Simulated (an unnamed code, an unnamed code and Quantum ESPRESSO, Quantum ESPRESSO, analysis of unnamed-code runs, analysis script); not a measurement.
# O_i (8-fold void) in Li2O (Fm-3m): one cell, two programs (unnamed code and Quantum ESPRESSO)

Aim: the levels of O_i (8-fold void) in Li2O (Fm-3m) from two independent programs, on the same model: a cell of 81 host atoms with 1 O put in. One script applies the same correction to both.

Program: the unnamed code and Quantum ESPRESSO. Level of theory: two programs on one cell. Results are calculated unless marked as measured.

## Step 1: The starting structure

The cell holds 82 atoms: 54 Li and 28 O. Cell: a = 9.719 Å, b = 9.719 Å, c = 9.719 Å, α = 60.0°, β = 60.0°, γ = 60.0°. It derives from Li2O (space group Fm-3m). Nearest the centre at fractional (0.167, 0.833, 0.833): O82 at 0.00 Å, Li16 at 1.98 Å, Li22 at 1.98 Å, Li26 at 1.98 Å, Li53 at 1.98 Å, Li25 at 1.98 Å, Li8 at 1.98 Å, Li20 at 1.98 Å.

Coordinates:

```
CELL_PARAMETERS angstrom
0.00000 6.87259 6.87259
6.87259 0.00000 6.87259
6.87259 6.87259 0.00000
ATOMIC_POSITIONS crystal
Li 0.25000 0.25000 0.25000
Li 0.08333 0.08333 0.08333
O 0.00000 0.00000 0.00000
Li 0.25000 0.25000 0.58333
Li 0.08333 0.08333 0.41667
O 0.00000 0.00000 0.33333
Li 0.25000 0.25000 0.91667
Li 0.08333 0.08333 0.75000
O 0.00000 0.00000 0.66667
Li 0.25000 0.58333 0.25000
Li 0.08333 0.41667 0.08333
O 0.00000 0.33333 0.00000
Li 0.25000 0.58333 0.58333
Li 0.08333 0.41667 0.41667
O 0.00000 0.33333 0.33333
Li 0.25000 0.58333 0.91667
Li 0.08333 0.41667 0.75000
O 0.00000 0.33333 0.66667
Li 0.25000 0.91667 0.25000
Li 0.08333 0.75000 0.08333
O 0.00000 0.66667 0.00000
Li 0.25000 0.91667 0.58333
Li 0.08333 0.75000 0.41667
O 0.00000 0.66667 0.33333
Li 0.25000 0.91667 0.91667
Li 0.08333 0.75000 0.75000
O 0.00000 0.66667 0.66667
Li 0.58333 0.25000 0.25000
Li 0.41667 0.08333 0.08333
O 0.33333 0.00000 0.00000
Li 0.58333 0.25000 0.58333
Li 0.41667 0.08333 0.41667
O 0.33333 0.00000 0.33333
Li 0.58333 0.25000 0.91667
Li 0.41667 0.08333 0.75000
O 0.33333 0.00000 0.66667
Li 0.58333 0.58333 0.25000
Li 0.41667 0.41667 0.08333
O 0.33333 0.33333 0.00000
Li 0.58333 0.58333 0.58333
Li 0.41667 0.41667 0.41667
O 0.33333 0.33333 0.33333
Li 0.58333 0.58333 0.91667
Li 0.41667 0.41667 0.75000
O 0.33333 0.33333 0.66667
Li 0.58333 0.91667 0.25000
Li 0.41667 0.75000 0.08333
O 0.33333 0.66667 0.00000
Li 0.58333 0.91667 0.58333
Li 0.41667 0.75000 0.41667
O 0.33333 0.66667 0.33333
Li 0.58333 0.91667 0.91667
Li 0.41667 0.75000 0.75000
O 0.33333 0.66667 0.66667
Li 0.91667 0.25000 0.25000
Li 0.75000 0.08333 0.08333
O 0.66667 0.00000 0.00000
Li 0.91667 0.25000 0.58333
Li 0.75000 0.08333 0.41667
O 0.66667 0.00000 0.33333
Li 0.91667 0.25000 0.91667
Li 0.75000 0.08333 0.75000
O 0.66667 0.00000 0.66667
Li 0.91667 0.58333 0.25000
Li 0.75000 0.41667 0.08333
O 0.66667 0.33333 0.00000
Li 0.91667 0.58333 0.58333
Li 0.75000 0.41667 0.41667
O 0.66667 0.33333 0.33333
Li 0.91667 0.58333 0.91667
Li 0.75000 0.41667 0.75000
O 0.66667 0.33333 0.66667
Li 0.91667 0.91667 0.25000
Li 0.75000 0.75000 0.08333
O 0.66667 0.66667 0.00000
Li 0.91667 0.91667 0.58333
Li 0.75000 0.75000 0.41667
O 0.66667 0.66667 0.33333
Li 0.91667 0.91667 0.91667
Li 0.75000 0.75000 0.75000
O 0.66667 0.66667 0.66667
O 0.16667 0.83333 0.83333
```

Known beforehand: the electronic dielectric constant, 2.94, and the static one, 7.43, from a response run on this crystal (DFPT, PBEsol, ph.x of Quantum ESPRESSO) at that run's own cell.

The cell's shortest repeat is 9.7 Å.

## Step 2: unnamed code: the charge states

Each charge needs its own total energy at its own relaxed structure. The first state starts from small random displacements of the atoms near the defect, and the others from the structure of a charge already relaxed. A uniform background keeps charged cells neutral.

Method: plane-wave PAW DFT, PBEsol. One state in full; the table below says how the others differ.

File input.yaml:

```yaml
crystal:
  lattice:
    - [0.0, 6.8725859232, 6.8725859232]
    - [6.8725859232, 0.0, 6.8725859232]
    - [6.8725859232, 6.8725859232, 0.0]
  atoms:
    - { symbol: Li, position: [0.25, 0.25, 0.25] }
    - { symbol: Li, position: [0.0833333333, 0.0833333333, 0.0833333333] }
    - { symbol: O, position: [0.0052554482, -0.0007210553, -0.0049606803] }
[... 4 atom lines left out ...]
    - { symbol: Li, position: [0.0847782311, 0.0785627247, 0.7483047969] }
[... 7 atom lines left out ...]
    - { symbol: Li, position: [0.2488134342, 0.5894585232, 0.9151483628] }
[... 3 atom lines left out ...]
    - { symbol: Li, position: [0.0838583463, 0.7523640716, 0.0772578166] }
    - { symbol: O, position: [0.0052401781, 0.6678122564, -0.004565631] }
    - { symbol: Li, position: [0.2485270814, 0.914088908, 0.5895960889] }
[... 2 atom lines left out ...]
    - { symbol: Li, position: [0.2519436227, 0.9107250285, 0.9169543988] }
    - { symbol: Li, position: [0.0863293386, 0.7439954223, 0.7528029339] }
[... 21 atom lines left out ...]
    - { symbol: O, position: [0.3325984306, 0.6628596721, -0.0014426764] }
[... 4 atom lines left out ...]
    - { symbol: Li, position: [0.4109121605, 0.7503347248, 0.7542936095] }
[... 25 atom lines left out ...]
    - { symbol: Li, position: [0.9134414911, 0.9175736338, 0.9134088526] }
[... 2 atom lines left out ...]
    - { symbol: O, position: [0.1638936958, 0.8340371823, 0.82975226] }
total_charge: -2
basis:
  ecutwfc: 420
  xc_grid: 2
hamiltonian:
  xc: pbesol
  pseudopotentials: { kind: paw, paw: { folder: soft_1 }, xc_functional: pbe }
kpoints:
  mp_grid: { grid: [1, 1, 1], shift: [0.25, 0.25, 0.25] }
scf:
  occupations: { method: fixed }
  max_iter: 100
output:
  forces: true
  eigenvalues: unsolved
  write_density: true
  write_potential: true
  volumetric_format: npy
relax:
  f_tol: 0.02
  max_steps: 70
```

The run is started by

```
$ dft run input.yaml --threads 4 --pin off --max-ram 16015MiB --backend cpu --events-out ev --progress --plain --runs-dir out
```

Numbers of over 12 decimals in the logs are rounded to 6 here.

Log:

```text
[... repeated set-up lines and file paths are left out, and long positions are rounded to six places ...]
settings of this run that can trade accuracy for cost: output.eigenvalues: unsolved. Do not mix this run's numbers with those of runs without the same settings; the input reference describes each key
The last accepted step is kept in <dir> (removed where the run ends without a failure and the disk answers)
Engine: dft, x86_64-unknown-linux-gnu
Pseudopotentials: kind: paw
Pseudopotential: Li, paw, valence charge 3, recommended cutoff 420 eV (normal), soft_1/Li.paw
Pseudopotential: O, paw, valence charge 6, recommended cutoff 420 eV (normal), soft_1/O.paw
Functional definition: PBEsol
  exchange = pbesol_x
  correlation = pbesol_c
Crystal: 82 atoms, lattice volume = 649.218 Å³
Basis set: ecut = 420 eV, 12627 PW (Γ), exchange–correlation on 144×144×144 points (8 copies of the dense FFT grid, shifted against one another)
[...]
atoms:
    - { symbol: Li, position: [0.249634, 0.250136, 0.249798] }
    - { symbol: Li, position: [0.082386, 0.083945, 0.083903] }
    [... 5 atoms left out ...]
    - { symbol: Li, position: [0.089389, 0.066568, 0.755276] }
    [... 7 atoms left out ...]
    - { symbol: Li, position: [0.244975, 0.600151, 0.912274] }
    [... 3 atoms left out ...]
    - { symbol: Li, position: [0.087348, 0.757362, 0.066384] }
    - { symbol: O, position: [-0.018996, 0.647943, 0.018726] }
    - { symbol: Li, position: [0.244005, 0.910763, 0.599872] }
    [... 2 atoms left out ...]
    - { symbol: Li, position: [0.244882, 0.910867, 0.911013] }
    - { symbol: Li, position: [0.089991, 0.753863, 0.756003] }
    [... 26 atoms left out ...]
    - { symbol: Li, position: [0.400052, 0.756236, 0.754728] }
    [... 25 atoms left out ...]
    - { symbol: Li, position: [0.933537, 0.911300, 0.909340] }
    [... 2 atoms left out ...]
    - { symbol: O, position: [0.166817, 0.833339, 0.833151] }
settings of this run that can trade accuracy for cost: output.eigenvalues: unsolved. Do not mix this run's numbers with those of runs without the same settings; the input reference describes each key
[key lines of the parts left out:]
SCF converged after 6 iterations
Free energy (F): -26734.024762 eV
Fermi energy:    4.686026 eV
```

It took 49 s on 4 threads of AMD EPYC 9R45, shared host; peak memory 1.2 GiB.

The runs, on 4 threads of AMD EPYC 9R45, shared host:

```
charge  moment held (μB)                k-points   occupations        outcome  force calls  largest force component (eV/Å)  time
    −2           no spin  one point at (¼, ¼, ¼)         fixed      converged            6                           0.011  49 s
     0           no spin  one point at (¼, ¼, ¼)         fixed  not converged            -                               -  42 s
     0           no spin  one point at (¼, ¼, ¼)  0.01 eV wide      converged            5                          0.0094  65 s
    −2                 2  one point at (¼, ¼, ¼)         fixed  not converged            -                               -  46 s
    −2                 2  one point at (¼, ¼, ¼)  0.01 eV wide      converged           12                          0.0088  98 s
    −1                 1  one point at (¼, ¼, ¼)         fixed      converged           11                           0.014  87 s
    +1                 1  one point at (¼, ¼, ¼)         fixed      converged            5                           0.014  42 s
```

## Step 3: Quantum ESPRESSO: the charge states

Each charge needs its own total energy at its own relaxed structure. Quantum ESPRESSO starts from the structures that the unnamed code relaxed in the same cell. A uniform background keeps charged cells neutral.

Method: Quantum ESPRESSO plane-wave DFT, PBEsol, GBRV 1.5 PBEsol potentials. One state in full; the table below says how the others differ.

File pw.in:

```
&CONTROL
  calculation = 'relax'
  prefix = 'pwscf'
  outdir = './tmp'
  pseudo_dir = './pseudo'
  tprnfor = .true.
  disk_io = 'low'
  nstep = 70
  forc_conv_thr = 0.00078
  etot_conv_thr = 0.0001
/
&SYSTEM
  ibrav = 0
  nat = 82
  ntyp = 2
  ecutwfc = 40
  ecutrho = 324
  nbnd = 170
  occupations = 'fixed'
  tot_charge = -2
  nosym = .true.
/
&ELECTRONS
  conv_thr = 8d-08
  electron_maxstep = 100
  mixing_beta = 0.5
/
&IONS
  ion_dynamics = 'bfgs'
/
ATOMIC_SPECIES
Li     6.9400 li_pbesol_v1.4.uspp.F.UPF
O     15.9990 o_pbesol_v1.2.uspp.F.UPF
CELL_PARAMETERS angstrom
   0.0000000000    6.8725859232    6.8725859232
   6.8725859232    0.0000000000    6.8725859232
   6.8725859232    6.8725859232    0.0000000000
ATOMIC_POSITIONS crystal
Li     0.2496344435    0.2501361640    0.2497979666
Li     0.0823862962    0.0839447414    0.0839032728
O     -0.0190251486    0.0186462275    0.0189917889
[... 4 atom lines left out ...]
Li     0.0893891270    0.0665675967    0.7552757231
[... 7 atom lines left out ...]
Li     0.2449747414    0.6001509034    0.9122736497
[... 3 atom lines left out ...]
Li     0.0873480392    0.7573624791    0.0663838901
O     -0.0189961198    0.6479432695    0.0187262208
Li     0.2440048051    0.9107627608    0.5998722220
[... 2 atom lines left out ...]
Li     0.2448819496    0.9108670195    0.9110129719
Li     0.0899908338    0.7538633484    0.7560033949
[... 21 atom lines left out ...]
O      0.3524175878    0.6473447341    0.0186655902
[... 4 atom lines left out ...]
Li     0.4000515169    0.7562364566    0.7547282807
[... 25 atom lines left out ...]
Li     0.9335366079    0.9112995377    0.9093400636
[... 2 atom lines left out ...]
O      0.1668172836    0.8333392660    0.8331514314
K_POINTS crystal
1
0.25 0.25 0.25 1.0
```

File pp_potential.in:

```
&INPUTPP
  prefix = 'pwscf'
  outdir = './tmp'
  filplot = 'potential.dat'
  plot_num = 11
/
&PLOT
  nfile = 1
  filepp(1) = 'potential.dat'
  iflag = 3
  output_format = 6
  fileout = 'potential.cube'
/
```

The run is started by

```
$ OMP_NUM_THREADS=1 mpirun -n 4 pw.x -in pw.in > pw.out
$ OMP_NUM_THREADS=1 mpirun -n 4 pp.x -in pp_potential.in > pp_potential.out
```

Log:

```text
[shortened: banners, details of potentials and solvers, and blank lines are left out]
     one sub-group per band group will be used
     scalapack distributed-memory algorithm (size of sub-group:  2*  2 procs)
     bravais-lattice index     =            0
     lattice parameter (alat)  =      18.3668  a.u.
     unit-cell volume          =    4381.1400 (a.u.)^3
     number of atoms/cell      =           82
     number of atomic types    =            2
     number of electrons       =       332.00
     number of Kohn-Sham states=          170
     kinetic-energy cutoff     =      40.0000  Ry
     charge density cutoff     =     324.0000  Ry
     scf convergence threshold =      8.0E-08
     mixing beta               =       0.5000
     number of iterations used =            8  plain     mixing
     energy convergence thresh.=      1.0E-04
     force convergence thresh. =      7.8E-04
     Exchange-correlation= SLA  PW   PSX  PSC
                           (   1   4  10   8   0   0   0)
[...]
total energy              =   -1684.57490202 Ry
     estimated scf accuracy    <       0.00000016 Ry
     iteration # 13     ecut=    40.00 Ry     beta= 0.50
[...]
k = 0.1768 0.1768 0.1768 ( 18717 PWs)   bands (ev):
   -39.5791 -39.5131 -39.5124 -39.5117 -39.4536 -39.4520 -39.4516 -39.4091
[...]
highest occupied, lowest unoccupied level (ev):     4.5936    8.3295
!    total energy              =   -1684.57490205 Ry
     estimated scf accuracy    <          2.0E-09 Ry
[...]
convergence has been achieved in  13 iterations
     Forces acting on atoms (cartesian axes, Ry/au):
     atom    1 type  1   force =    -0.00022178   -0.00002540   -0.00010169
[...]
Total force =     0.002308     Total SCF correction =     0.000032
[...]
bfgs converged in   1 scf cycles and   0 bfgs steps
[...]
End of BFGS Geometry Optimization
     Final energy             =   -1684.5749020518 Ry
[...]
ATOMIC_POSITIONS (crystal)
Li               0.2496344435        0.2501361640        0.2497979666
[...]
JOB DONE.
```

Hardware: 4 MPI ranks.

The runs, on 4 MPI ranks of AMD EPYC 9R45, shared host:

```
charge  moment held (μB)                k-points   occupations    outcome  force calls  largest force component (eV/Å)
    −2           no spin  one point at (¼, ¼, ¼)         fixed  converged            1                           0.013
     0           no spin  one point at (¼, ¼, ¼)  0.01 eV wide  converged            1                           0.012
    −2                 2  one point at (¼, ¼, ¼)  0.01 eV wide  converged            1                           0.016
    −1                 1  one point at (¼, ¼, ¼)         fixed  converged            1                           0.020
    +1                 1  one point at (¼, ¼, ¼)         fixed  converged            1                           0.015
```

## Step 4: Corrections

A charged cell interacts with its periodic copies and the background. The energy of a point charge, screened by the host's static dielectric constant, removes the leading part. The potential at far atoms (Gaussian weight of 0.7 Å), less the host's and less the model's, gives a shift, which enters times the charge. Each program has its own host run, band edges and elemental references.

unnamed code, by state, in eV:

```
charge  moment (μB)  energy over the host, electrons at the valence top  point-charge term  shift at far sites  its spread  correction
    −2            0                                            -553.333              1.294               0.116       0.030       1.062
     0            0                                            -555.489              0.000               0.066       0.018       0.000
    −2            2                                            -549.458              1.294               0.213       0.029       0.867
    −1            1                                            -554.927              0.323               0.109       0.024       0.214
    +1            1                                            -556.420              0.323               0.033       0.026       0.356
```

Quantum ESPRESSO, by state, in eV:

```
charge  moment (μB)  energy over the host, electrons at the valence top  point-charge term  shift at far sites  its spread  correction
    −2            0                                            -431.493              1.294               0.118       0.033       1.058
     0            0                                            -433.667              0.000               0.072       0.017       0.000
    −2            2                                            -427.615              1.294               0.218       0.029       0.857
    −1            1                                            -433.105              0.323               0.114       0.026       0.210
    +1            1                                            -434.617              0.323               0.043       0.023       0.366
```

## Step 5: Side by side

Gap and levels in eV, each from its own valence top; in brackets without the correction:

```
         program    gap         (+1/0)         (0/−1)        (−1/−2)
         unnamed  4.876  0.575 (0.932)  0.776 (0.561)  2.442 (1.594)
Quantum ESPRESSO  4.891  0.584 (0.950)  0.771 (0.561)  2.460 (1.613)
```

Formation energies in eV, Fermi level at the valence top, the exchanged atoms taken from or given to their elements:

```
charge  unnamed  Quantum ESPRESSO  difference
    +1   2.228             2.199      -0.029
     0   2.803             2.783      -0.020
    −1   3.579             3.554      -0.025
    −2   6.020             6.015      -0.005
```

## Step 6: What came out

| Quantity | Value |
| --- | --- |
| difference in the gap | 0.015 eV |
| largest difference in a level | 0.018 eV |
| largest difference in a formation energy | 0.029 eV |

**Reading.** The corrected levels differ by at most 0.018 eV, at (−1/−2), the gaps by 0.015 eV and the formation energies by 0.029 eV. The unnamed code gives (+1/0) at 0.58, (0/−1) at 0.78 and (−1/−2) at 2.44 eV above the valence top, in a gap of 4.88 eV (charges −2 to +1 were run). Quantum ESPRESSO gives (+1/0) at 0.58, (0/−1) at 0.77 and (−1/−2) at 2.46 eV above the valence top, in a gap of 4.89 eV (charges −2 to +1 were run). On the first structures the forces under Quantum ESPRESSO met the threshold at once (largest component 0.020 eV/Å), so no atom was moved. The remarks that follow take the numbers of the unnamed code. At charge 0 filled and empty levels lie within 0.3 eV and only the state without spin was run, so a spin-aligned state could be lower. Under O-rich conditions the lowest formation energy of the charges run is negative for Fermi levels from 3.01 to 4.88 eV. The elemental reference is the O2 molecule, taken at 0 K, with no correction of the binding and no zero-point energy. Core time for the states listed: 29 min with the unnamed code, the first from displaced ideal sites and the others chained to it, on shared hosts. Agreement tests the programs, not the model: both share the functional (unnamed code's PAW files were made with PBE), the cell, the sampling and the correction. What this leaves open: one k-point off the zone centre stands for the whole zone; the host was not tested for a distortion of lower energy; PBEsol makes the gap too small and tends to spread out bound carriers.

[Logs are printed without paths, hosts, clocks, repeated set-up lines and the standing remarks that a program may print on its own settings, such as how far it seeks lower states.]

[Hosts, paths, dates, database ids (printed as entryN), source tags and the programs' standing remarks are cut or masked in the printed files.]

[Where a table of states has a column of steps, it counts the stored structures, which are thinned; the runs took as many ionic steps or more.]

[For some hosts the program warned that the k-mesh of the response run may be too coarse for force constants and the static dielectric constant; such warnings are not shown here.]

[This study's Quantum ESPRESSO runs used version 7.5.]
